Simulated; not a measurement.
# ZnCl2 (model structure): what the settings do to the optical spectrum

How far do the settings move the optical read-outs of ZnCl2 (model structure)? The structure is a model built here, which may or may not match a known phase.

Program: an electronic-structure code. Level of theory: DFT, PBE, plane-wave PAW, default files, scalar-relativistic, independent-particle optical response without local fields. Results are calculated unless marked as measured.

Most raw output is cut from this account.

**1. Starting point**

The cell holds 3 atoms: 1 Zn and 2 Cl. Cell: a = 3.881 Å, b = 3.878 Å, c = 29.121 Å, α = 90.0°, β = 90.0°, γ = 89.9°. All Cd replaced by Zn in a single layer of CdCl2. Vacuum lies along c. The height across the vacuum is the one that the program set for its solve, not the one typed.

**2. Relaxation**

The structure was built or cut out here, so it is relaxed before any spectrum is computed.

This step: DFT, PBE, plane-wave PAW, default files, scalar-relativistic, relaxation.

input.yaml

```yaml
crystal:
  lattice:
    - [3.88116114, 0.0, 0.0]
    - [0.0061803, 3.87814269, 0.0]
    - [0.0, 0.0, 18.82076046]
  atoms:
    - { symbol: Zn, position: [0.00858746, 0.49800599, 0.50011409] }
    - { symbol: Cl, position: [0.0, 0.0, 0.42932621] }
    - { symbol: Cl, position: [0.50758646, 0.51474692, 0.57067379] }
  periodic: [true, true, false]
kpoints:
  mp_grid: { grid: [7, 7, 1] }
scf:
  occupations: { method: fermi_dirac, width: 0.05 }
hamiltonian:
  xc: pbe
  pseudopotentials: { kind: paw }
output:
  forces: true
  stress: true
relax:
  f_tol: 0.02
  max_steps: 50
  cell: {}
```

The run is started by

```sh
$ dft run input.yaml --threads 4 --pin off --max-ram 8192MiB --backend cpu --events-out ev --progress --plain --runs-dir out
```

Elapsed: 11 s, on 4 threads of Intel Xeon 6975P-C (Granite Rapids), shared host; peak memory 0.76 GiB.

With the open boundary the program solves in a cell lengthened to 29.1 Å along the normal; volumes below are of that cell.

The steps of the relaxation:

| step | energy less that of the first step (eV) | largest force component (eV/Å) | volume (Å³) |
| --- | --- | --- | --- |
| 1 | 0.0000 | 0.2715 | 438.31 |
| 2 | -0.0272 | 0.1081 | 429.61 |
| 3 | -0.0495 | 0.0822 | 408.13 |
| 4 | -0.0512 | 0.0107 | 404.90 |
| 5* | -0.0499 | 0.0112 | 404.90 |

Relaxation steps marked * repeat the geometry before them on a plane-wave basis chosen anew for their cell, so energy and pressure can jump there.

| cell as run | before | after | change |
| --- | --- | --- | --- |
| a (Å) | 3.881 | 3.729 | -3.9 % |
| b (Å) | 3.878 | 3.729 | -3.8 % |
| γ (°) | 89.91 | 89.93 | +0.0 % |

The atoms that moved most (Å, along periodic axes as changes of fractional coordinates times the final cell, across vacuum about the mean position):

| atom | dx | dy | dz | length |
| --- | --- | --- | --- | --- |
| Cl3 | -0.008 | -0.039 | 0.026 | 0.047 |
| Cl2 | 0.020 | 0.016 | -0.024 | 0.035 |
| Zn1 | -0.012 | 0.023 | -0.001 | 0.026 |

The relaxed structure:

```xyz
3
Lattice="3.7287 -0.0008 0.0000 0.0052 3.7290 0.0000 0.0000 0.0000 29.1205" Properties=species:S:1:pos:R:3
Zn    0.0228    1.8800    9.4111
Cl    0.0200    0.0157    8.0559
Cl    1.8871    1.8804   10.7663
```

The relaxation ends with a largest force component of 0.011 eV/Å.

**3. Spectrum**

With the density converged, the vertical transitions are summed over the zone.

This step: DFT, PBE, plane-wave PAW, default files, scalar-relativistic, independent-particle optical response without local fields.

input.yaml

```yaml
crystal:
  lattice:
    - [3.7287133364, -0.0007849155, 0.0]
    - [0.0051532395, 3.7289627525, 0.0]
    - [0.0, 0.0, 29.1205378896]
  atoms:
    - { symbol: Zn, position: [0.0054296704, 0.5041585755, 0.323175697] }
    - { symbol: Cl, position: [0.0053482256, 0.0042201703, 0.2766415184] }
    - { symbol: Cl, position: [0.505396024, 0.5043741642, 0.3697145994] }
  periodic: [true, true, false]
kpoints:
  mp_grid: { grid: [7, 7, 1] }
scf:
  occupations: { method: fixed }
hamiltonian:
  xc: pbe
  pseudopotentials: { kind: paw }
output:
  optics:
    e_range: [0, 12]
    de: 0.05
    sigma: 0.15
    nscf_kmesh: { grid: [14, 14, 1] }
    bands: { spectra_wanted_up_to: 12 }
```

The job ended after 52 s (4 threads; peak memory 2.4 GiB).

Read-outs, printed or worked out from the files:

- static polarisability along x: 1.059 Å
- onset (0.5 % absorbance, or the direct gap if higher): 4.251 eV
- strongest absorbance peak: 10.62 eV
- peak absorbance: 15.17 %
- least direct gap on the mesh: 4.251 eV
- bands summed: 46
- spectra valid up to: 16.44 eV
- program's estimate of the k-sum error in Im epsilon: 0.05 %
- electrons in the f-sum: 12.54

The absorbance of the free sheet, E ∥ x or y by photon energy; read off at these points:

| photon energy (eV) | absorbance of the free sheet, E ∥ x or y (%) |
| --- | --- |
| 3.750 | 0 |
| 4.000 | 0.0121 |
| 4.250 | 0.697 |
| 4.500 | 1.39 |
| 4.750 | 1.42 |
| 5.000 | 1.52 |
| 5.250 | 1.53 |
| 5.500 | 1.81 |
| 5.750 | 2.56 |
| 6.000 | 6.65 |
| 6.100 | 8.44 |
| 6.250 | 6.90 |
| 6.500 | 4.19 |
| 6.750 | 3.35 |
| 7.000 | 3.03 |
| 7.250 | 3.72 |
| 7.500 | 5.78 |
| 7.750 | 6.48 |
| 8.000 | 8.69 |
| 8.250 | 10.4 |
| 8.500 | 11.7 |
| 8.750 | 8.96 |
| 9.000 | 7.07 |
| 9.250 | 8.91 |
| 9.500 | 10.8 |
| 9.600 | 11.3 |
| 9.750 | 9.50 |
| 10.000 | 8.02 |
| 10.250 | 11.7 |
| 10.500 | 13.9 |
| 10.600 | 15.1 |
| 10.750 | 14.2 |
| 11.000 | 13.9 |
| 11.250 | 11.3 |
| 11.500 | 9.04 |
| 11.750 | 8.41 |
| 12.000 | 6.74 |

The most distinct maxima of the absorbance of the free sheet, E ∥ x or y lie at 6.10, 8.50, 9.60 and 10.60 eV, the highest at 10.6 eV. 

**4. Functional LDA**

The cell stays as it is, so only the potential changes with the functional.

This step: DFT, LDA, plane-wave PAW, default files, scalar-relativistic, independent-particle optical response without local fields.

Edit input.yaml of step 3 so:

```diff
@@ -15,3 +15,3 @@
 hamiltonian:
-  xc: pbe
+  xc: lda
   pseudopotentials: { kind: paw }
```

Wall time 54 s (4 threads); peak memory 2.3 GiB; 3.5 min of CPU time.

Numbers from this step:

```
static polarisability along x                         : 1.122 Å
onset (0.5 % absorbance, or the direct gap if higher) : 4.008 eV
strongest absorbance peak                             : 10.41 eV
peak absorbance                                       : 16.45 %
least direct gap on the mesh                          : 4.008 eV
bands summed                                          : 45
spectra valid up to                                   : 16.34 eV
program's estimate of the k-sum error in Im epsilon   : 0.06 %
electrons in the f-sum                                : 12.52
```

The runs together. The absorbance of the free sheet by photon energy; read off at these points:

| photon energy (eV) | base run (%) | functional LDA (%) |
| --- | --- | --- |
| 3.500 | 0 | 0 |
| 3.750 | 0 | 0.0102 |
| 4.000 | 0.0121 | 0.668 |
| 4.250 | 0.697 | 1.41 |
| 4.500 | 1.39 | 1.44 |
| 4.750 | 1.42 | 1.53 |
| 5.000 | 1.52 | 1.52 |
| 5.250 | 1.53 | 1.63 |
| 5.500 | 1.81 | 2.38 |
| 5.750 | 2.56 | 5.31 |
| 6.000 | 6.65 | 8.01 |
| 6.100 | 8.44 | 6.27 |
| 6.250 | 6.90 | 4.61 |
| 6.500 | 4.19 | 3.54 |
| 6.750 | 3.35 | 3.11 |
| 7.000 | 3.03 | 3.81 |
| 7.250 | 3.72 | 5.32 |
| 7.500 | 5.78 | 6.54 |
| 7.750 | 6.48 | 8.99 |
| 8.000 | 8.69 | 10.5 |
| 8.250 | 10.4 | 11.9 |
| 8.300 | 10.9 | 12.0 |
| 8.500 | 11.7 | 11.0 |
| 8.750 | 8.96 | 6.59 |
| 9.000 | 7.07 | 8.46 |
| 9.250 | 8.91 | 10.3 |
| 9.500 | 10.8 | 9.76 |
| 9.600 | 11.3 | 8.14 |
| 9.750 | 9.50 | 7.48 |
| 10.000 | 8.02 | 10.4 |
| 10.250 | 11.7 | 14.5 |
| 10.400 | 12.5 | 16.4 |
| 10.500 | 13.9 | 15.7 |
| 10.600 | 15.1 | 13.9 |
| 10.750 | 14.2 | 12.6 |
| 11.000 | 13.9 | 11.8 |
| 11.250 | 11.3 | 9.34 |
| 11.500 | 9.04 | 7.66 |
| 11.750 | 8.41 | 7.82 |
| 12.000 | 6.74 | 5.72 |

The static polarisability goes from 1.06 to 1.12 Å, the least direct gap goes from 4.25 to 4.01 eV, the onset goes from 4.25 to 4.01 eV and the strongest peak goes from 10.6 to 10.4 eV, at about the same cost.

**5. Settings drawn wide**

A setting or two is moved away from the usual value to see whether the spectrum cares.

This step: DFT, PBE, plane-wave PAW, default files, scalar-relativistic, independent-particle optical response without local fields.

Edit input.yaml of step 4 so:

```diff
@@ -13,5 +13,6 @@
 scf:
-  occupations: { method: fixed }
+  occupations: { method: tetrahedron }
+  eigensolver: { kind: davidson }
 hamiltonian:
-  xc: lda
+  xc: pbe
   pseudopotentials: { kind: paw }
```

Elapsed: 52 s, on 4 threads; peak memory 2.4 GiB.

Numbers from this step:

| Quantity | Value |
| --- | --- |
| static polarisability along x | 1.059 Å |
| onset (0.5 % absorbance, or the direct gap if higher) | 4.251 eV |
| strongest absorbance peak | 10.62 eV |
| peak absorbance | 15.17 % |
| least direct gap on the mesh | 4.251 eV |
| bands summed | 46 |
| spectra valid up to | 16.44 eV |
| program's estimate of the k-sum error in Im epsilon | 0.05 % |
| electrons in the f-sum | 12.54 |

The runs together. Table of absorbance of the free sheet by photon energy; read off at these points:

| photon energy (eV) | base run (%) | settings drawn wide (%) |
| --- | --- | --- |
| 3.750 | 0 | 0 |
| 4.000 | 0.0121 | 0.0121 |
| 4.250 | 0.697 | 0.697 |
| 4.500 | 1.39 | 1.39 |
| 4.750 | 1.42 | 1.42 |
| 5.000 | 1.52 | 1.52 |
| 5.250 | 1.53 | 1.53 |
| 5.500 | 1.81 | 1.81 |
| 5.750 | 2.56 | 2.56 |
| 6.000 | 6.65 | 6.65 |
| 6.100 | 8.44 | 8.44 |
| 6.250 | 6.90 | 6.90 |
| 6.500 | 4.19 | 4.19 |
| 6.750 | 3.35 | 3.35 |
| 7.000 | 3.03 | 3.03 |
| 7.250 | 3.72 | 3.72 |
| 7.500 | 5.78 | 5.78 |
| 7.750 | 6.48 | 6.48 |
| 8.000 | 8.69 | 8.69 |
| 8.250 | 10.4 | 10.4 |
| 8.500 | 11.7 | 11.7 |
| 8.750 | 8.96 | 8.96 |
| 9.000 | 7.07 | 7.07 |
| 9.250 | 8.91 | 8.91 |
| 9.500 | 10.8 | 10.8 |
| 9.600 | 11.3 | 11.3 |
| 9.750 | 9.50 | 9.50 |
| 10.000 | 8.02 | 8.02 |
| 10.250 | 11.7 | 11.7 |
| 10.500 | 13.9 | 13.9 |
| 10.600 | 15.1 | 15.1 |
| 10.750 | 14.2 | 14.2 |
| 11.000 | 13.9 | 13.9 |
| 11.250 | 11.3 | 11.3 |
| 11.500 | 9.04 | 9.04 |
| 11.750 | 8.41 | 8.41 |
| 12.000 | 6.74 | 6.74 |

The static polarisability stays at 1.06 Å, the least direct gap stays at 4.25 eV, the onset stays at 4.25 eV and the strongest peak stays at 10.6 eV, at about the same cost.

**6. One more variant**

In this try the input is made faulty on purpose, to show what that does.

Edit input.yaml of step 5 so:

```diff
@@ -13,4 +13,5 @@
 scf:
-  occupations: { method: tetrahedron }
-  eigensolver: { kind: davidson }
+  occupations: { method: fixed }
+  n_extra_bands: 2
+  max_iter: 60
 hamiltonian:
@@ -24,2 +25,2 @@
     nscf_kmesh: { grid: [14, 14, 1] }
-    bands: { spectra_wanted_up_to: 12 }
+    bands: scf
```

It took 12 s on 4 threads; peak memory 0.82 GiB; 44 s of CPU time.

The run finished. A setting was moved off its sound value on purpose, so it serves as a test and not as the result.

The fault put into the input: too few empty bands for the window (output.optics.bands = "scf" and scf.n_extra_bands = 2).

The cure is to go back to the base run's input.

The static polarisability goes from 1.06 to 0.499 Å and the least direct gap stays at 4.25 eV, in 22 % of the base run's time.

The runs together. Table of absorbance of the free sheet by photon energy; read off at these points:

| photon energy (eV) | sound run (%) | this run (%) |
| --- | --- | --- |
| 3.50 | 0 | 0 |
| 4.00 | 0.0121 | - |
| 4.50 | 1.39 | - |
| 5.00 | 1.52 | - |
| 5.50 | 1.81 | - |
| 6.00 | 6.65 | - |
| 6.10 | 8.44 | - |
| 6.50 | 4.19 | - |
| 7.00 | 3.03 | - |
| 7.50 | 5.78 | - |
| 8.00 | 8.69 | - |
| 8.50 | 11.7 | - |
| 9.00 | 7.07 | - |
| 9.50 | 10.8 | - |
| 9.60 | 11.3 | - |
| 10.00 | 8.02 | - |
| 10.50 | 13.9 | - |
| 10.60 | 15.1 | - |
| 11.00 | 13.9 | - |
| 11.50 | 9.04 | - |
| 12.00 | 6.74 | - |

**7. Scissors of 0.5 eV**

The gap is opened by hand; the transitions move up and the static response falls.

Edit input.yaml of step 6 so:

```diff
@@ -14,4 +14,2 @@
   occupations: { method: fixed }
-  n_extra_bands: 2
-  max_iter: 60
 hamiltonian:
@@ -24,3 +22,4 @@
     sigma: 0.15
+    scissors: 0.5
     nscf_kmesh: { grid: [14, 14, 1] }
-    bands: scf
+    bands: { spectra_wanted_up_to: 12 }
```

Wall time 48 s (4 threads); peak memory 2.4 GiB; 3.1 min of CPU time.

This step gave:

```
static polarisability along x                         : 1.001 Å
onset (0.5 % absorbance, or the direct gap if higher) : 4.751 eV
strongest absorbance peak                             : 11.12 eV
peak absorbance                                       : 15.76 %
least direct gap on the mesh                          : 4.751 eV
bands summed                                          : 43
spectra valid up to                                   : 16.32 eV
electrons in the f-sum                                : 12.27
```

The runs together. Absorbance of the free sheet against photon energy; read off at these points:

| photon energy (eV) | base run (%) | scissors of 0.5 eV (%) |
| --- | --- | --- |
| 3.750 | 0 | 0 |
| 4.000 | 0.0121 | 0 |
| 4.250 | 0.697 | 0 |
| 4.500 | 1.39 | 0.0136 |
| 4.750 | 1.42 | 0.778 |
| 5.000 | 1.52 | 1.54 |
| 5.250 | 1.53 | 1.57 |
| 5.500 | 1.81 | 1.67 |
| 5.750 | 2.56 | 1.67 |
| 6.000 | 6.65 | 1.98 |
| 6.100 | 8.44 | 2.28 |
| 6.250 | 6.90 | 2.77 |
| 6.500 | 4.19 | 7.16 |
| 6.750 | 3.35 | 7.41 |
| 7.000 | 3.03 | 4.50 |
| 7.250 | 3.72 | 3.59 |
| 7.500 | 5.78 | 3.24 |
| 7.750 | 6.48 | 3.96 |
| 8.000 | 8.69 | 6.14 |
| 8.250 | 10.4 | 6.87 |
| 8.500 | 11.7 | 9.18 |
| 8.750 | 8.96 | 11.0 |
| 9.000 | 7.07 | 12.3 |
| 9.250 | 8.91 | 9.42 |
| 9.500 | 10.8 | 7.43 |
| 9.600 | 11.3 | 8.01 |
| 9.750 | 9.50 | 9.34 |
| 10.000 | 8.02 | 11.3 |
| 10.250 | 11.7 | 9.93 |
| 10.500 | 13.9 | 8.39 |
| 10.600 | 15.1 | 9.89 |
| 10.750 | 14.2 | 12.2 |
| 11.000 | 13.9 | 14.4 |
| 11.100 | 12.9 | 15.7 |
| 11.250 | 11.3 | 14.8 |
| 11.500 | 9.04 | 14.4 |
| 11.750 | 8.41 | 11.7 |
| 12.000 | 6.74 | 9.40 |

The static polarisability goes from 1.06 to 1.00 Å, the least direct gap goes from 4.25 to 4.75 eV and the onset goes from 4.25 to 4.75 eV, at about the same cost.

**8. Sum at the mesh points, 13×13×1**

How good is the plain sum over mesh points?

Edit input.yaml of step 7 so:

```diff
@@ -22,4 +22,4 @@
     sigma: 0.15
-    scissors: 0.5
-    nscf_kmesh: { grid: [14, 14, 1] }
+    nscf_kmesh: { grid: [13, 13, 1] }
+    kdotp_interpolation: "off"
     bands: { spectra_wanted_up_to: 12 }
```

The job ended after 30 s (4 threads; peak memory 1.8 GiB).

Read-outs, printed or worked out from the files:

* static polarisability along x: 1.059 Å
* least direct gap on the mesh: 4.251 eV
* bands summed: 46
* spectra valid up to: 16.51 eV
* electrons in the f-sum: 12.53

The sum runs over mesh points 0.13 Å⁻¹ apart with no interpolation, so peaks are partly noise of the mesh and static values carry its error.

The runs together. Table of absorbance of the free sheet by photon energy; read off at these points:

| photon energy (eV) | base run (%) | sum at the mesh points, 13×13×1 (%) |
| --- | --- | --- |
| 3.750 | 0 | 0 |
| 4.000 | 0.0121 | 0.0183 |
| 4.250 | 0.697 | 0.656 |
| 4.500 | 1.39 | 1.48 |
| 4.750 | 1.42 | 1.22 |
| 5.000 | 1.52 | 1.53 |
| 5.250 | 1.53 | 1.54 |
| 5.500 | 1.81 | 1.72 |
| 5.750 | 2.56 | 2.76 |
| 6.000 | 6.65 | 6.63 |
| 6.100 | 8.44 | 7.16 |
| 6.250 | 6.90 | 7.22 |
| 6.500 | 4.19 | 4.18 |
| 6.750 | 3.35 | 1.91 |
| 7.000 | 3.03 | 4.62 |
| 7.250 | 3.72 | 3.39 |
| 7.500 | 5.78 | 4.87 |
| 7.750 | 6.48 | 7.32 |
| 8.000 | 8.69 | 8.51 |
| 8.250 | 10.4 | 10.2 |
| 8.450 | 11.7 | 12.3 |
| 8.500 | 11.7 | 12.1 |
| 8.750 | 8.96 | 8.83 |
| 9.000 | 7.07 | 7.13 |
| 9.250 | 8.91 | 9.26 |
| 9.500 | 10.8 | 10.3 |
| 9.600 | 11.3 | 11.4 |
| 9.750 | 9.50 | 10.1 |
| 10.000 | 8.02 | 7.42 |
| 10.250 | 11.7 | 11.8 |
| 10.500 | 13.9 | 13.5 |
| 10.600 | 15.1 | 15.1 |
| 10.650 | 15.1 | 15.4 |
| 10.750 | 14.2 | 15.0 |
| 11.000 | 13.9 | 13.5 |
| 11.250 | 11.3 | 11.0 |
| 11.500 | 9.04 | 8.94 |
| 11.750 | 8.41 | 8.52 |
| 12.000 | 6.74 | 7.06 |

The static polarisability stays at 1.06 Å and the least direct gap stays at 4.25 eV, in 58 % of the base run's time.

**9. The ladder**

Missteps, static runs and runs along another axis are left out of this table.

Times are for 4 threads of Intel Xeon 6975P-C (Granite Rapids), shared host. The series side by side:

| no. | run | static polarisability along x (Å) | least direct gap on the mesh (eV) | time | memory (GiB) |
| --- | --- | --- | --- | --- | --- |
| 1 | spectrum | 1.059 | 4.251 | 52 s | 2.4 |
| 2 | functional LDA | 1.122 | 4.008 | 54 s | 2.3 |
| 3 | settings drawn wide | 1.059 | 4.251 | 52 s | 2.4 |
| 4 | scissors of 0.5 eV | 1.001 | 4.751 | 48 s | 2.4 |
| 5 | sum at the mesh points, 13×13×1 (k not converged) | 1.059 | 4.251 | 30 s | 1.8 |

**10. What came out**

| Quantity | Value |
| --- | --- |
| static polarisability along x | 1.06 Å |
| onset (0.5 % absorbance, or the direct gap if higher) | 4.25 eV |
| strongest absorbance peak | 10.6 eV |
| peak absorbance | 15.2 % |

**Reading.** The static polarisability, missteps apart, moves most in “functional LDA” (+6 %) and “scissors of 0.5 eV” (-5 %). It changes by under 1 % in “sum at the mesh points, 13×13×1” and “settings drawn wide”. In the base run the highest peak of the absorbance is 15.2 % of normally incident light, at 10.62 eV (E ∥ x, up to 12 eV). Across the runs of step 9 the static polarisability along x runs from 1.00 Å (scissors of 0.5 eV) to 1.12 Å (functional LDA), while the wall time spans a factor of 1.8. Excitons and phonon-assisted transitions are missing, and so are local fields; PBE gaps are as a rule too small, which pulls the onset down and the polarisability up. In the base run ε includes the program's bounded estimate of what the bands above those summed add. In the base run the cell is 29.1 Å high, and the in-plane polarisability is (ε − 1) times that height over 4π; a run in another cell uses its own height.

[Logs are printed without paths, hosts, clocks, repeated set-up lines and the standing remarks that a program may print on its own settings, such as how far it seeks lower states.]

[Hosts, paths, dates, database ids (printed as entryN), source tags and the programs' standing remarks are cut or masked in the printed files.]
